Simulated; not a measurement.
# WS2 (2H monolayer): band gap by G0W0 on LDA

How far does one-shot GW move the LDA gap of WS2 (2H monolayer)?

Calculated with an electronic-structure code; LDA, then G0W0 on it, plane waves, PAW.

**What was measured.**

- Gap 2.4 eV: quasiparticle direct gap at K, n=1 exciton energy plus estimated binding energy; reflectance contrast with empirical exciton scaling; 70 K; monolayer (exfoliated uncapped monolayer on fused silica) on fused silica (“Coulomb engineering of the bandgap in 2D semiconductors”, 2017, arxiv:1702.01204).

- Gap 2.72 eV: quasiparticle gap from STS in WS2 area away from isolated Mo atoms; STS; 87 K; monolayer on graphite (“Microscopic basis for the band engineering of Mo1−xWxS2-based heterojunction”, 2015, pmc:4595798).

- Gap 2.14 eV: transport (quasiparticle) gap of monolayer from electron and hole threshold voltage difference; ionic liquid gated FET transport; 240 K; monolayer (exfoliated monolayer on SiO2/Si covered by DEME-TFSI ionic liquid) (“Mono- and Bilayer WS2 Light-Emitting Transistors”, 2014, arxiv:1403.7551).

- Gap 2.006 eV: optical gap, neutral exciton X emission (not the quasiparticle gap); photoluminescence, 532 nm excitation; 295 K; monolayer (exfoliated monolayer on hBN flake on SiO2/Si, in ambient) on hBN/SiO2/Si (“Room temperature multi-phonon upconversion photoluminescence in monolayer semiconductor WS2”, 2019, pmc:6328540).

- Gap 1.95 eV: optical gap, neutral A0 exciton peak from PL; photoluminescence, 532 nm excitation; monolayer (“Biaxial Tensile Strain Enhances Electron Mobility of Monolayer Transition Metal Dichalcogenides”, 2023, arxiv:2309.10939).

This is a selection; 30 further reports are not listed.

## Step 1: The starting structure

The cell holds 3 atoms: 1 W and 2 S. Its edges and angles: a = 3.185 Å, b = 3.185 Å, c = 33.500 Å, α = 90.0°, β = 90.0°, γ = 120.0°. It derives from S2W1. Vacuum lies along c.

The start is a generated structure, not a measured one. Spin-orbit coupling is left out unless a step names it. The Coulomb interaction is cut off across the vacuum.

## Step 2: Relaxation

A relaxation at this level of theory: leftover forces would pass straight into the levels.

This step: DFT, LDA, plane waves, PAW; PAW set soft_1.

input.yaml

```yaml
crystal:
  lattice:
    - [3.185, 0.0, 0.0]
    - [-1.5925, 2.7582909111, 0.0]
    - [0.0, 0.0, 33.5]
  atoms:
    - { symbol: W, position: [0.3333333333, 0.6666666667, 0.5] }
    - { symbol: S, position: [0.6666666667, 0.3333333333, 0.5468656717] }
    - { symbol: S, position: [0.6666666667, 0.3333333333, 0.4531343283] }
  periodic: [true, true, false]
kpoints:
  mp_grid: { grid: [9, 9, 1] }
hamiltonian:
  xc: lda
  pseudopotentials: { kind: paw, paw: { folder: soft_1 }, xc_functional: pbe }
scf:
  occupations: { method: fermi_dirac, width: 0.02 }
relax:
  f_tol: 0.01
  max_steps: 100
  cell: {}
```

Launch:

```sh
$ dft run input.yaml --threads 2 --pin off --max-ram 92160MiB --backend cuda --events-out ev --progress --plain --runs-dir out --devices 1 --max-vram 13GiB
```

Numbers of over 12 decimals in the logs are rounded to 6 here.

Output:

```text
GPUs: using 1 of 1 available (devices: 1).
Engine: dft, x86_64-unknown-linux-gnu
Pseudopotentials: kind: paw
Pseudopotential: W, paw, valence charge 14, recommended cutoff 420 eV (normal), soft_1/W.paw
Pseudopotential: S, paw, valence charge 6, recommended cutoff 420 eV (normal), soft_1/S.paw
Functional definition: SPW92
  exchange = slater_x
  correlation = pw_c
device memory: the entry about to start is reckoned to put 1.4 GiB on a device that reports 58.6 GiB free (of which the cap on the GPU budget leaves the run 13.0 GiB)
GPU FFT provider: cuFFT
GPU libraries: cuBLAS 13.8.2, cuFFT 12.4.0, cuSOLVER 12.3.4
Crystal: 3 atoms, lattice volume = 294.303 Å³
Basis set: ecut = 420 eV, 5787 PW (Γ)
Bands: 17, of which v1, the nominal top of the filled ones, is band 13 counted from 1 (12 counted from 0)
Symmetry: 12 space group operations
Space group: P-6m2 (ITA 187), of the structure as read, at distance tolerance 6.7e-5 Å
k-points: 12 of 81 (time reversal used)
Non-local potential: W, projectors of the file, l = 0: 3, l = 1: 2, l = 2: 2, l = 3: 1
Non-local potential: S, projectors of the file, l = 0: 2, l = 1: 2, l = 2: 1
PAW form: soft (Blöchl's): semilocal exchange-correlation on the pseudo side does not see the compensation charge
PAW frozen core: W, regenerated for the run's functional, and the local potential with it (the file was generated under x = pbe(κ = 0.804, μ = 0.219515), c = pbe(β = 0.066725))
PAW frozen core: S, regenerated for the run's functional, and the local potential with it (the file was generated under x = pbe(κ = 0.804, μ = 0.219515), c = pbe(β = 0.066725))
PAW one-centre angular grid: W, 590 points (default); XC on 64 Gauss nodes
PAW one-centre angular grid: S, 110 points (default); XC on 64 Gauss nodes
Initial density: superposition of atomic densities (neutral atoms: chi_scale 0, normalization atom)
Initial wavefunctions: pseudopotential atomic-orbital guess
GPU buffer pool allocated for 129600 grid points (all kernels)
GPU transforms: local potential and band sums: pruned to the plane-wave sphere, on 24×24×225
Functional: x = slater, c = lda
SCF iter   1: F=—  HF=-11872.812886 eV  |F-HF|=—  |Δ(HF+E_count)|=         —  Δρ=1.90e-2  dr2=1.26e0  ethr=3.10e-3  ⟨swp⟩=19.8  Hψ=2464  notcnv=0
preconditioner: auto → Resta (q_TF=auto, 1.821 Å⁻¹)  ε∞=2.1  [insulator: Δε(μ)=1.681 eV  Ē_g=8.912 eV  σ=0.020 eV  W_gap=1.00  n_scr=18 (ndim 8)  ℏωp=9.2 eV  f_vac=0.782  D(μ)=0.00/eV (n_scr^D=0)  ε∞_Penn≈2.1  vacuum switching on, ρ_ref=5.8e-3 e/Å³]
SCF iter   2: F=—  HF=-11872.412894 eV  |F-HF|=—  |Δ(HF+E_count)|=   4.00e-1  Δρ=7.53e-3  dr2=1.97e-1  ethr=3.10e-3  ⟨swp⟩=3.8  Hψ=573  notcnv=0
SCF iter   3: F=—  HF=-11872.396980 eV  |F-HF|=—  |Δ(HF+E_count)|=   1.59e-2  Δρ=5.12e-3  dr2=1.82e-1  ethr=7.57e-4  ⟨swp⟩=4.3  Hψ=506  notcnv=0
SCF iter   4: F=—  HF=-11872.365786 eV  |F-HF|=—  |Δ(HF+E_count)|=   3.12e-2  Δρ=1.79e-3  dr2=5.59e-3  ethr=6.99e-4  ⟨swp⟩=3.5  Hψ=432  notcnv=0
SCF iter   5: F=—  HF=-11872.365984 eV  |F-HF|=—  |Δ(HF+E_count)|=   1.98e-4  Δρ=4.85e-4  dr2=1.32e-3  ethr=2.15e-5  ⟨swp⟩=3.5  Hψ=544  notcnv=0
SCF iter   6: F=—  HF=-11872.365772 eV  |F-HF|=—  |Δ(HF+E_count)|=   2.12e-4  Δρ=1.19e-4  dr2=2.15e-5  ethr=5.08e-6  ⟨swp⟩=2.9  Hψ=364  notcnv=0
SCF iter   7: F=—  HF=-11872.365894 eV  |F-HF|=—  |Δ(HF+E_count)|=   1.22e-4  Δρ=3.42e-5  dr2=3.30e-6  ethr=8.28e-8  ⟨swp⟩=3.3  Hψ=485  notcnv=0
SCF iter   8: F=—  HF=-11872.365893 eV  |F-HF|=—  |Δ(HF+E_count)|=   8.25e-7  Δρ=1.04e-5  dr2=6.56e-7  ethr=1.27e-8  ⟨swp⟩=2.8  Hψ=385  notcnv=0
SCF iter   9: F=—  HF=-11872.365893 eV  |F-HF|=—  |Δ(HF+E_count)|=   9.63e-8  Δρ=4.17e-6  dr2=1.08e-7  ethr=2.52e-9  ⟨swp⟩=2.6  Hψ=342  notcnv=0
SCF iter  10: F=-11872.365893 eV  HF=-11872.365893 eV  |F-HF|=9.88e-10  |Δ(HF+E_count)|=   1.02e-8  Δρ=6.22e-7  dr2=1.27e-9  ethr=3.85e-10  ⟨swp⟩=7.2  Hψ=959  notcnv=0
SCF 1 converged in 10 iterations: F = -11872.365893 eV  dr2 = 1.27e-9
  greatest PAW one-centre occupation: 0.999 electrons in one spin orbital (limit 2), on the W atom at site 0 (counted from 0), in its partial waves of l = 0
relax step   1: F+E_penalty+E_count = -11872.36589297 eV  Δ(F+E_penalty+E_count) = +0.000e0 eV  max|allowed force component| = 6.124e-1 eV/Å  Δτ_max = 0.0000 Å  P = -4.627 N/m  Ω = 294.303 Å³  fix = [c, alpha, beta]  reactions: c -0.000 N/m  (10 SCF iters, dr2 threshold 1.00e-7 eV, accepted)
[...]
relax step   2: F+E_penalty+E_count = -11872.41866223 eV  Δ(F+E_penalty+E_count) = -5.277e-2 eV  max|allowed force component| = 1.415e-1 eV/Å  Δτ_max = 0.0115 Å  P = +1.086 N/m  Ω = 281.203 Å³  energy of the carried Pulay correction = +8.577e-4 eV  fix = [c, alpha, beta]  reactions: c +0.000 N/m  (7 SCF iters, dr2 threshold 3.00e-7 eV, accepted)
[...]
relax step   3: F+E_penalty+E_count = -11872.42102123 eV  Δ(F+E_penalty+E_count) = -2.359e-3 eV  max|allowed force component| = 1.090e-2 eV/Å  Δτ_max = 0.0022 Å  P = -0.086 N/m  Ω = 283.616 Å³  energy of the carried Pulay correction = +6.968e-4 eV  fix = [c, alpha, beta]  reactions: c -0.000 N/m  (6 SCF iters, dr2 threshold 3.00e-7 eV, accepted)
[...]
relax step   4: F+E_penalty+E_count = -11872.42104811 eV  Δ(F+E_penalty+E_count) = -2.688e-5 eV  max|allowed force component| = 3.412e-3 eV/Å  Δτ_max = 0.0003 Å  P = +0.005 N/m  Ω = 283.443 Å³  energy of the carried Pulay correction = +7.083e-4 eV  fix = [c, alpha, beta]  reactions: c +0.000 N/m  (5 SCF iters, dr2 threshold 1.06e-8 eV, accepted)
[...]
relax step   5: F+E_penalty+E_count = -11872.42038920 eV  Δ(F+E_penalty+E_count) = +6.589e-4 eV  max|allowed force component| = 3.599e-3 eV/Å  Δτ_max = 0.0000 Å  P = +0.000 N/m  Ω = 283.443 Å³  fix = [c, alpha, beta]  reactions: c +0.000 N/m  stress off target by 4.50e-5 N/m on what of the cell is left free  SCF on the basis re-selected at this cell (its energy is not comparable with the rows above)  (7 SCF iters)
basis re-selected at this cell: Δ(F+E_penalty+E_count) = +6.589e-4 eV, ΔP = -0.005 N/m vs the last step (what re-selecting the basis moved, of the pressure what is left beyond the Pulay correction that the steps carried, after the strain that the cell walked since its last selection, with what the two solves' SCF thresholds leave and, on support functions, any second-order correction that the steps lacked; it is no m [...]
SCF converged after 7 iterations
Free energy (F): -11872.420389 eV
Harris-Foulkes:  -11872.420389 eV  (|F-HF|=4.37e-11)
Internal energy: -11872.420389 eV  (E = F + TS)
E sigma→0 (E₀):  -11872.420389 eV
Fermi energy:    -4.951717 eV
--- Per-component energies (eV) ---
  E_band       = -628.349325
  E_kinetic    = 638.061011
  E_local      = -51765.048266  (includes V_loc(G=0)·N_el)
  E_nonlocal   = 51.940510
  E_hartree    = 25516.930044
  E_xc         = -443.634164
  E_vxc        = -399.176092  (∫ρ·V_xc dr)
  E_paw        = -9478.432386  (= ΣΔE_a)
  E_vpaw       = -187.986385  (= ΣTr[D̂ρ^β])
  E_aug_tail   = 0.000151  (compensation charges beyond the density's cutoff)
  E_ewald      = 23607.173067
  E_core_change = 0.589645  (= ΣΔE_core)
  E_smearing   = -0.000000  (= −TS)
  E_closure    = 0.000000  (closes the sum)
  Σ components = -11872.420389   (vs F -11872.420389, Δ=0.00e0)
--- Forces (eV/Å), atoms counted from 1 ---
  atom   1  W      0.00000000     0.00000000     0.00000000
  atom   2  S      0.00000000     0.00000000     0.00359933
  atom   3  S      0.00000000     0.00000000    -0.00359933
  max |Σ_I F_I| component: 9.37e-17 eV/Å
--- 2D stress c σ (N/m, compression-positive) ---
        0.000045      -0.000000      -0.000000
        0.000000       0.000045       0.000000
       -0.000000       0.000000       0.000000
  P = ½ c Tr σ = 0.0000 N/m
--- Band table (eV; the first three rows and the last of 12) ---
  k-point 0: bands = [... 9 lower, -8.1459, -7.5043, -7.5043, -6.0993, -2.8920, -2.8920, -2.6974, -2.6974]
  k-point 1: bands = [... 9 lower, -8.5999, -7.8300, -7.2641, -6.1881, -3.2208, -3.0494, -2.8896, -2.5074]
  k-point 2: bands = [... 9 lower, -8.4790, -8.0435, -7.4653, -6.6931, -3.6480, -3.2029, -2.8096, -1.7778]
  k-point 11: bands = [... 9 lower, -9.8086, -9.2478, -8.3241, -5.9449, -3.9583, -2.6471, -1.7030, -0.0555]
--- Relaxed structure (4 steps of the walk, 4 accepted, 1 SCFs on fresh bases) ---
  F+E_penalty+E_count = -11872.42038920 eV   max|allowed force component| = 3.599e-3 eV/Å   (the final SCF, on the basis selected at the relaxed cell)
  cell:  # Å, volume = 283.4427 Å³
    - [3.125683, -3.2927446486711502e-18, 0]
    - [-1.562842, 2.706921, 0]
    - [0, 0, 33.5]
  atoms:
    - { symbol: W, position: [0.333333, 0.666667, 0.500000] }
    - { symbol: S, position: [0.666667, 0.333333, 0.546579] }
    - { symbol: S, position: [0.666667, 0.333333, 0.453421] }
```

The job ended after 9.1 s (1 × NVIDIA H100 80GB HBM3 (shared by 6 runs) with 2 threads of AMD EPYC 7R13 (Zen 3), shared host; peak memory 0.94 GiB; 7.6 s of CPU time).

Relaxation path:

```tsv
step	energy less that of the first step (eV)	largest force component (eV/Å)	volume (Å³)
1	0.0000	0.6124	294.30
2	-0.0528	0.1415	281.20
3	-0.0551	0.0109	283.62
4	-0.0552	0.0034	283.44
5*	-0.0545	0.0036	283.44
```

Relaxation steps marked * repeat the geometry before them on a plane-wave basis chosen anew for their cell, so energy and pressure can jump there.

The run keeps the 12 symmetry operations that it works with, so distortions that break them were not tested.

```tsv
cell as run	before	after	change
a (Å)	3.185	3.126	-1.9 %
b (Å)	3.185	3.126	-1.9 %
```

Final coordinates:

```cif
data_structure
_symmetry_space_group_name_H-M 'P 1'
_symmetry_Int_Tables_number 1
_cell_length_a 3.1257
_cell_length_b 3.1257
_cell_length_c 33.5000
_cell_angle_alpha 90.000
_cell_angle_beta 90.000
_cell_angle_gamma 120.000
_cell_volume 283.44
loop_
_atom_site_label
_atom_site_type_symbol
_atom_site_fract_x
_atom_site_fract_y
_atom_site_fract_z
_atom_site_occupancy
W1 W 0.33333 0.66667 0.50000 1
S2 S 0.66667 0.33333 0.54658 1
S3 S 0.66667 0.33333 0.45342 1
```

## Step 3: The LDA band structure

Levels along a band path, at the cheap level, show where the edges lie and whether the meshes to come will hold them.

The cell differs from the one that the last finished run ended in (c 33.500 → 29.400 Å).

input.yaml

```yaml
crystal:
  lattice:
    - [3.1256831857, 0.0, 0.0]
    - [-1.5628415929, 2.706921043, 0.0]
    - [0.0, 0.0, 29.4]
  atoms:
    - { symbol: W, position: [0.3333333333, 0.6666666667, 0.5] }
    - { symbol: S, position: [0.6666666667, 0.3333333333, 0.5530747806] }
    - { symbol: S, position: [0.6666666667, 0.3333333333, 0.4469252194] }
  periodic: [true, true, false]
kpoints:
  mp_grid: { grid: [9, 9, 1] }
  band_path:
    path:
      - [0, 0, 0]
      - [0.5, 0, 0]
      - [0.3333333333333, 0.3333333333333, 0]
      - [0, 0, 0]
    npoints: 10
hamiltonian:
  xc: lda
  pseudopotentials: { kind: paw, paw: { folder: soft_1 }, xc_functional: pbe }
scf:
  occupations: { method: fermi_dirac, width: 0.02 }
  n_extra_bands: 5
output:
  eigenvalues: true
  forces: true
  stress: true
  write_density: true
  write_potential: true
  elf: true
  volumetric_format: npy
```

Output:

```text
[...]
GPUs: using 1 of 1 available (devices: 1).
[...]
GPU FFT provider: cuFFT
GPU libraries: cuBLAS 13.8.2, cuFFT 12.4.0, cuSOLVER 12.3.4
Crystal: 3 atoms, lattice volume = 248.753 Å³
Basis set: ecut = 420 eV, 4815 PW (Γ)
Bands: 18, of which v1, the nominal top of the filled ones, is band 13 counted from 1 (12 counted from 0)
Symmetry: 12 space group operations
[...]
k-points: 12 of 81 (time reversal used)
[...]
GPU buffer pool allocated for 115200 grid points (all kernels)
[...]
SCF iter   1: F=—  HF=-11872.892751 eV  |F-HF|=—  |Δ(HF+E_count)|=         —  Δρ=2.04e-2  dr2=1.31e0  ethr=3.10e-3  ⟨swp⟩=19.8  Hψ=2639  notcnv=0
[...]
SCF iter   9: F=-11872.420381 eV  HF=-11872.420381 eV  |F-HF|=4.20e-9  |Δ(HF+E_count)|=   8.40e-8  Δρ=2.04e-6  dr2=7.42e-9  ethr=3.85e-10  ⟨swp⟩=29.7  Hψ=2774  notcnv=0
SCF 1 converged in 9 iterations: F = -11872.420381 eV  dr2 = 7.42e-9
[...]
NSCF: frozen V_eff on 31 k-points, pencils in batches of 32, up to order 80
WARN: The output density's exchange-correlation potential varies sharply where the density is thin. Do not read a vacuum level from v_tot or v_xc, or from such a field of the output density. On a cell that repeats whose density bears no net charge and no dipole along the vacuum's axis use v_es (v_loc + v_h of the components); under efield.dipole_correction with no amplitude use v_es + v_field, which holds any externa [...]
SCF converged after 9 iterations
Free energy (F): -11872.420381 eV
[...]
Internal energy: -11872.420381 eV  (E = F + TS)
E sigma→0 (E₀):  -11872.420381 eV
Fermi energy:    -4.951645 eV
[...]
--- Forces (eV/Å), atoms counted from 1 ---
  atom   1  W      0.00000000     0.00000000     0.00000000
  atom   2  S      0.00000000    -0.00000000     0.00411744
  atom   3  S      0.00000000    -0.00000000    -0.00411744
  max |Σ_I F_I| component: 9.71e-17 eV/Å
--- 2D stress c σ (N/m, compression-positive) ---
        0.000040       0.000000       0.000000
        0.000000       0.000040       0.000000
        0.000000       0.000000       0.000000
  P = ½ c Tr σ = 0.0000 N/m
--- Band table (eV; the first three rows and the last of 12) ---
  k-point 0: bands = [... 9 lower, -8.1458, -7.5042, -7.5042, -6.0993, -2.8920, -2.8920, -2.6973, -2.6973, ... 1 higher]
  k-point 1: bands = [... 9 lower, -8.5999, -7.8299, -7.2640, -6.1880, -3.2207, -3.0494, -2.8895, -2.5073, ... 1 higher]
  k-point 2: bands = [... 9 lower, -8.4790, -8.0434, -7.4652, -6.6931, -3.6480, -3.2028, -2.8096, -1.7777, ... 1 higher]
  k-point 11: bands = [... 9 lower, -9.8085, -9.2477, -8.3240, -5.9448, -3.9582, -2.6470, -1.7030, -0.0554, ... 1 higher]
```

Run time: 8.8 s. Hardware: 1 × NVIDIA H100 80GB HBM3 (shared by 6 runs) with 2 threads; peak memory 0.93 GiB.

In the SCF lines HF is the Harris–Foulkes energy and dr2 the Hartree energy of the density residual, in eV; the loop may stop once dr2 is under the threshold and the program's other checks hold. Hψ counts applications of the Hamiltonian.

Numbers from this step:

```yaml
filled_bands: 13
gap: 1.987 eV
valence_top_at: K
conduction_bottom_at: K
least_direct_gap: 1.987 eV
cell_height: 29.40 Å
thickness_between_outer_atoms: 3.121 Å
ionisation_potential_top_face: 5.945 eV
electron_affinity_top_face: 3.958 eV
```

The gap is direct, at (0.333, 0.333, 0.000).

Electronic bands along the path, in eV, zero at the top of the highest nominally filled band:

```tsv
point	band 10	band 11	band 12	band 13	band 14	band 15	band 16	band 17
Γ	-2.20	-1.56	-1.56	-0.15	3.05	3.05	3.25	3.25
halfway	-2.69	-1.94	-1.63	-0.93	2.32	2.70	3.28	4.33
M	-3.46	-2.15	-1.12	-0.92	3.07	3.48	4.09	4.95
halfway	-3.51	-2.77	-2.15	-0.43	2.73	3.78	3.87	4.97
K	-3.86	-3.30	-2.38	0.00	1.99	3.30	4.24	5.89
halfway	-3.54	-2.25	-1.29	-0.89	2.02	2.93	3.08	4.78
Γ	-2.20	-1.56	-1.56	-0.15	3.05	3.05	3.25	3.25
```

Valence density in the ca plane at fractional y = 0.333, with atoms of S within 0.2 Å of it. It is the smooth field of the valence electrons, not physical close to the nuclei.

Ten even steps from '0' (0.0 e/Å³) to '9' (1.1 e/Å³), each cell a mean:
```
00000000000000000136875333468752000000000000
00000000000000000279797423598895100000000000
00000000000000000398278423694496100000000000
00000000000000000269897423599884100000000000
00000000000000000135765333467642000000000000
00000000000000000011233466332210000000000000
00000000000000000001122587321100000000000000
00000000000000000012333455333210000000000000
```
Columns run along c (16.0 Å, from fractional 0.20 to 0.75 of the cell), rows up along a (3.1 Å). Atoms in or near the plane, at fractional coordinates: S at (0.55, 0.67), S at (0.45, 0.67).

ELF in the ca plane at fractional y = 0.333, with atoms of S within 0.2 Å of it. It is the smooth field of the valence electrons, not physical close to the nuclei.

Ten even steps from '0' (0.00) to '9' (0.94), each cell a mean:
```
00000000000000136888887322588888742000000000
00000000000001368996257523673489974100000000
00000000000001379994027523650189985200000000
00000000000000268997467423674589974100000000
00000000000000125788886322478888641000000000
00000000000000001234542232235543100000000000
00000000000000000001221243112110000000000000
00000000000000001345653222246553210000000000
```
Columns run along c (16.0 Å, from fractional 0.20 to 0.75 of the cell), rows up along a (3.1 Å). Atoms in or near the plane, at fractional coordinates: S at (0.55, 0.67), S at (0.45, 0.67).

[end of part 1 of 2]

[Paths, hosts, dates, memory and timing lines, banners, echoed tables and standing remarks are left out of the program output.]

[Logs are printed without paths, hosts, clocks, repeated set-up lines and the standing remarks that a program may print on its own settings, such as how far it seeks lower states.]

[Runs of the session that timed out or met a known fault of the program may be left out.]

[Cells called generated may have been cut or substituted from an entry of the Crystallography Open Database or the Materials Project.]

[Hosts, paths, dates, database ids (printed as entryN), source tags and the programs' standing remarks are cut or masked in the printed files.]
